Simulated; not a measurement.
# Ca_Ga in GaN (F-43m), charge 0, part 2 of 2

Aim: the structure, spin and electronic states of Ca_Ga in GaN (F-43m) with charge 0. The model is a cell of 54 host atoms with 1 Ga taken out and 1 Ca put in.

Plane-wave PAW DFT, r2SCAN; relaxation and single points of a defect supercell.

So far: The structure; Geometry, r2SCAN.

### Step 3. Single point on the relaxed structure

Level of this step: plane-wave PAW DFT, r2SCAN; single point of a neutral defect supercell on the structure relaxed with r2SCAN; PAW set soft_1.

This run also reports how far each state near the gap is spread, and the spin density at the nuclei.

File q0_M1.point/input.yaml:

```yaml
crystal:
  checkpoint: "../q0_M1.relax.run"
  host: checkpoint
basis:
  ecutwfc: 500
  xc_grid: 2
hamiltonian:
  xc: r2scan
  pseudopotentials: { kind: paw, paw: { folder: soft_1 } }
kpoints:
  mp_grid: { grid: [2, 2, 2], shift: [0.5, 0.5, 0.5] }
magnetization:
  spin_polarized: true
  initial_magnetization: 1
  spin_locking: { lock_magnetization: hard }
scf:
  occupations: { method: fixed }
  max_iter: 80
output:
  forces: true
  eigenvalues: true
  charged_corrections:
    epsilon: 6.0
    static_epsilon: 10.56
    defect_position: [0.333333, 0.666667, 0.666667]
  eigenstates: { localisation: true }
  populations: true
  efg: {}
checkpoint:
  read: "../q0_M1.relax.run"
  write: "../q0_M1.point.run"
  compress: false
  write_wavefunctions: false
  write_every: 100000
```

On the command line:

```bash
$ dft run input.yaml --threads 4 --pin off --max-ram 15073MiB --backend cpu --events-out ev --progress --plain --runs-dir out
```

Numbers of over 12 decimals in the logs are rounded to 6 here.

What it wrote:

```text
[...]
crystal.checkpoint: the structure is that of <dir>, a `relax` run, at its step 10: its result, under r2scan at a charge of 0 e; 54 atoms read, 0 with a starting moment; crystal.structure_sha256 for this input is
[...]
Crystal: 54 atoms, lattice volume = 614.353 Å³
Basis set: ecut = 500 eV, 15593 PW (Γ), exchange–correlation on 144×144×144 points (8 copies of the dense FFT grid, shifted against one another)
Bands: 296, of which v1, the nominal top of the filled ones, is band 242 counted from 1 (241 counted from 0)
Symmetry: 1 space group operations
[...]
k-points: 4 of 8 (time reversal used)
[...]
Stability of the state it starts from, as read at its close in the collinear treatment: not read, because the mixer in use, unlike msr1, does not test its closes by its own steps (another_mixer); its run was given moments
Starting moments: Σ|m| = 1 μB on 54 of 54 sites; this step starts from the density that it was given
[...]
SCF iter   1: F=—  HF=-110791.133382 eV  |F-HF|=—  |Δ(HF+E_count)|=         —  Δρ=9.78e-7 (↑9.64e-7 ↓9.78e-7)  dr2=1.72e-8  dr2_τ=1.25e-10  dr2_m=1.41e-11  M=1.000 μB ∫|m|=1.194 μB  β_m=1.20  ethr=1.13e-11  ⟨swp⟩=3.0  Hψ=5846  notcnv=0
[...]
SCF iter   2: F=-110791.133382 eV  HF=-110791.133382 eV  |F-HF|=1.09e-8  |Δ(HF+E_count)|=   1.08e-8  Δρ=7.74e-7 (↑7.70e-7 ↓7.74e-7)  dr2=1.10e-8  dr2_τ=7.27e-11  dr2_m=3.32e-12  M=1.000 μB ∫|m|=1.194 μB  ethr=3.56e-12  ⟨swp⟩=2.0  Hψ=4332  notcnv=0
SCF 1 converged in 2 iterations: F = -110791.133382 eV  dr2 = 1.10e-8
[...]
this state was not tested for a lower state beside it, because the mixer in use, unlike msr1, does not test its closes by its own steps (another_mixer; see scf.mixing.algorithm and scf.lower_state_search)
SCF converged after 2 iterations
Magnetization: 1.0000 μB (242.0000 up, 241.0000 down)
Absolute magnetization: 1.1960 μB (∫|ρ↑−ρ↓|, with the PAW one-centre terms)
[...]
Per-site moments (μB) at R_I (Å): [(4.160791401344781e-5, 0.802946), (0.00430265, 0.803725), (4.690982132529363e-5, 0.802952), [... 51 left out ...]
Free energy (F): -110791.133382 eV
[...]
Internal energy: -110791.133382 eV  (E = F + TS)
E sigma→0 (E₀):  -110791.133382 eV
Fermi energy:    9.634944 (↑ 9.518159, ↓ 9.634944) eV
[...]
--- Forces (eV/Å), atoms counted from 1 ---
  atom   1  Ga    -0.00688002     0.00116353     0.00040710
  atom   2  N      0.00429432    -0.00194788     0.00171911
  [... 15 atoms left out ...]
  atom  18  N     -0.00702497     0.00053822    -0.00002765
  [... 6 atoms left out ...]
  atom  25  Ga    -0.00138810    -0.00035057    -0.00204620
  [... 3 atoms left out ...]
  atom  29  Ga     0.00077337     0.00331759    -0.00722106
  atom  30  N      0.00130681    -0.00016698    -0.00098401
  [... 3 atoms left out ...]
  atom  34  N     -0.00041754    -0.00045275     0.00013058
  atom  35  Ca    -0.00302483     0.00456952     0.00344541
  atom  36  N      0.00039818     0.00173278    -0.00001520
  [... 10 atoms left out ...]
  atom  47  Ga     0.00078959    -0.00088215    -0.00456477
  [... 3 atoms left out ...]
  atom  51  Ga     0.00214486    -0.00569028    -0.00056522
  [... 1 atom left out ...]
  atom  53  Ga     0.01111899    -0.00327470    -0.00637385
  [... 1 atom left out ...]
  max |Σ_I F_I| component: 4.08e-3 eV/Å
--- PAW observables at the nuclei: V_zz in 10²¹ V/m², potentials from the cell's mean, atoms counted from 1 ---
  [... 34 lines on atoms farther from the defect left out ...]
  atom  18  N  V_zz =    +1.596882   η = 0.0335   by run symmetry: allowed
            electrostatic potential = -517.785822 V   contact ρ = 1413.745293 e/Å³   contact ρ_s (e/Å³): all electrons +0.558015, valence +1.083119
  [... 12 lines on atoms farther from the defect left out ...]
  atom  25  Ga V_zz =    +2.927332   η = 0.6352   by run symmetry: allowed
[...]
atom  29  Ga V_zz =    +2.832688   η = 0.7100   by run symmetry: allowed
[...]
atom  30  N  V_zz =    -5.025195   η = 0.0180   by run symmetry: allowed
[...]
atom  34  N  V_zz =    -5.023792   η = 0.0182   by run symmetry: allowed
[...]
atom  35  Ca V_zz =    +1.602988   η = 0.1423   by run symmetry: allowed
[...]
atom  36  N  V_zz =    -4.512218   η = 0.0290   by run symmetry: allowed
[...]
atom  47  Ga V_zz =    -3.314417   η = 0.2169   by run symmetry: allowed
[...]
atom  51  Ga V_zz =    -3.313041   η = 0.2164   by run symmetry: allowed
[...]
atom  53  Ga V_zz =    -3.242730   η = 0.0723   by run symmetry: allowed
[...]
--- Band table (eV; the first three rows and the last of 8) ---
[...]
[... further k-points left out ...]
--- Löwdin populations: 54 sites ---
  site symbol       q [e]    m [muB]
     0     Ga     12.1637    -0.0005
     1      N      5.8034     0.0057
  [... 15 atoms left out ...]
    17      N      5.8062     0.5095
  [... 6 atoms left out ...]
    24     Ga     12.1974    -0.0029
  [... 3 atoms left out ...]
    28     Ga     12.1964    -0.0031
    29      N      5.9634     0.0690
  [... 3 atoms left out ...]
    33      N      5.9634     0.0692
    34     Ca      8.1730     0.0039
    35      N      5.9521     0.1048
  [... 10 atoms left out ...]
    46     Ga     12.1903    -0.0044
  [... 3 atoms left out ...]
    50     Ga     12.1903    -0.0044
  [... 1 atom left out ...]
    52     Ga     12.1903    -0.0065
  [... 1 atom left out ...]
  spilling = 0.002172 (of n_electrons = 483.000000)
```

Run time: 2.3 min. Hardware: 4 threads of Arm Neoverse V1, shared host; peak memory 4.8 GiB; 8.6 min of CPU time.

From eigenstates.tsv, first k-point; energies on the run's zero. The participation number counts the atoms that a state is spread over, of 54; bands count from 0.

```csv
spin,band,energy (eV),occupation,participation,largest share on,share
down,235,8.903,1.00,30.6,N12,0.05
down,236,8.929,1.00,31.2,N28,0.06
down,237,9.261,1.00,26.4,N30,0.08
down,238,9.319,1.00,31.1,N10,0.05
down,239,9.443,1.00,5.1,N36,0.41
down,240,9.624,1.00,9.9,N30,0.20
down,241,9.825,0.00,5.5,N18,0.39
down,242,12.411,0.00,52.2,N2,0.02
down,243,13.976,0.00,47.1,Ca35,0.05
down,244,14.145,0.00,47.1,Ca35,0.04
down,245,14.155,0.00,49.1,Ga53,0.04
up,236,8.873,1.00,29.8,N16,0.06
up,237,8.997,1.00,24.9,N36,0.11
up,238,9.206,1.00,21.5,N34,0.11
up,239,9.217,1.00,8.5,N36,0.30
up,240,9.408,1.00,34.0,N36,0.05
up,241,9.518,1.00,14.6,N30,0.15
up,242,12.385,0.00,52.3,N2,0.02
up,243,13.959,0.00,47.1,Ca35,0.05
up,244,14.140,0.00,48.7,Ca35,0.04
up,245,14.141,0.00,46.9,Ca35,0.04
up,246,14.206,0.00,49.3,N10,0.03
```

Under r2SCAN at the first k-point of a 2×2×2 shifted mesh, the highest filled state is spin down, spread over 10 of 54 atoms, and the lowest empty one, 0.20 eV above it, is spin down, spread over 5 of 54 atoms.

Löwdin populations of the atoms near the centre, and their excess over far atoms of the same element, which can also hold differences between inequivalent host sites (the log counts sites from 0):

```csv
atom,distance from the centre (Å),electrons,excess
Ca35,0.11,8.173,-
N30,2.14,5.963,0.162
N34,2.15,5.963,0.162
N36,2.16,5.952,0.150
N18,2.32,5.806,0.005
Ga47,3.18,12.190,0.030
Ga51,3.18,12.190,0.030
Ga53,3.19,12.190,0.030
```

The largest moments in the atoms' spheres: N18 0.37, N36 0.07, N54 0.07, N50 0.06, N42 0.06, N34 0.05 μB.

Isotropic hyperfine couplings from the contact spin densities (Fermi contact term with core polarisation, no dipolar part), the largest:

```csv
atom,isotope,distance from the centre (Å),contact spin density (e/Å³),A (MHz)
Ga17,69Ga,3.25,-0.589,-93.9
Ga13,69Ga,3.26,-0.557,-88.8
Ga5,69Ga,3.26,-0.557,-88.8
Ga53,69Ga,3.19,-0.264,-42.1
Ga51,69Ga,3.18,-0.205,-32.7
Ga47,69Ga,3.18,-0.205,-32.6
N18,14N,2.32,0.558,26.7
Ga49,69Ga,5.50,-0.164,-26.1
Ga41,69Ga,5.50,-0.164,-26.1
Ga31,69Ga,3.20,-0.151,-24.1
```

From the caveats of place-levels on the r2SCAN run of this state at a 2×2×2 shifted mesh, each cut to its opening words:

- charge 0 (1 μB): its alignment with the host at atomic sites is doubtful: the mean over the far sites moves by +0.0717 eV from their farther parts to their nearer, more than [...]
- charge 0 (1 μB): the far atoms show a dipole or second moment of the defect's charge, for which the correction takes or leaves out 0.076 eV: further moments aren't read, and [...]
- charge 0 (1 μB): flagged: stability check not made

### Step 4. Results

| Item | Value |
| --- | --- |
| charge | 0 |
| total moment | 1.00 μB, locked in the input |
| energy gained in the first finished relaxation of this state as set up | 3.77 eV, from the randomly displaced start |
| largest displacement from the ideal sites | 0.37 Å |
| neighbours of Ca35 | N 2.19, N 2.19, N 2.19, N 2.21, Ga 3.16, Ga 3.16, Ga 3.17, Ga 3.20, Ga 3.20, Ga 3.20, Ga 3.20, Ga 3.21, Ga 3.21 Å |
| move of Ca35 off its site | 0.11 Å |
| highest filled state at the first k-point | spin down, spread over 10 of 54 atoms |
| lowest empty state at the first k-point | 0.20 eV above it, spin down, spread over 5 of 54 atoms |
| largest moment in an atom's sphere | 0.37 μB on N18 |
| largest contact hyperfine coupling | -94 MHz (69Ga, Ga17) |

At charge 0 the cell relaxes by 3.77 eV from its start (a figure that depends in part on that start) in its first finished relaxation; after the last one (r2SCAN) atoms stand up to 0.37 Å from the ideal sites; at the first k-point the highest filled state is spread over 10 of 54 atoms and the lowest empty one lies 0.20 eV above it. place-levels (r2SCAN) holds charge 0 at 1 μB, and puts (+1/0) at -0.01 eV and (0/−1) at 0.41 eV above the valence top, with a gap of 2.17 eV. The energy fell by 3.766 eV from the randomly displaced start; against the sites as typed, N18 ends farthest off, by 0.37 Å, once the mean shift is taken out. Keep in mind: r2SCAN makes the gap too small and tends to spread out bound carriers.

[Logs are printed without paths, hosts, clocks, repeated set-up lines and the standing remarks that a program may print on its own settings, such as how far it seeks lower states.]

[Hosts, paths, dates, database ids (printed as entryN), source tags and the programs' standing remarks are cut or masked in the printed files.]

[A defect's name tells the site on which it was built; relaxed atoms can leave that site.]

[For some hosts the program warned that the k-mesh of the response run may be too coarse for force constants and the static dielectric constant; such warnings are not shown here.]
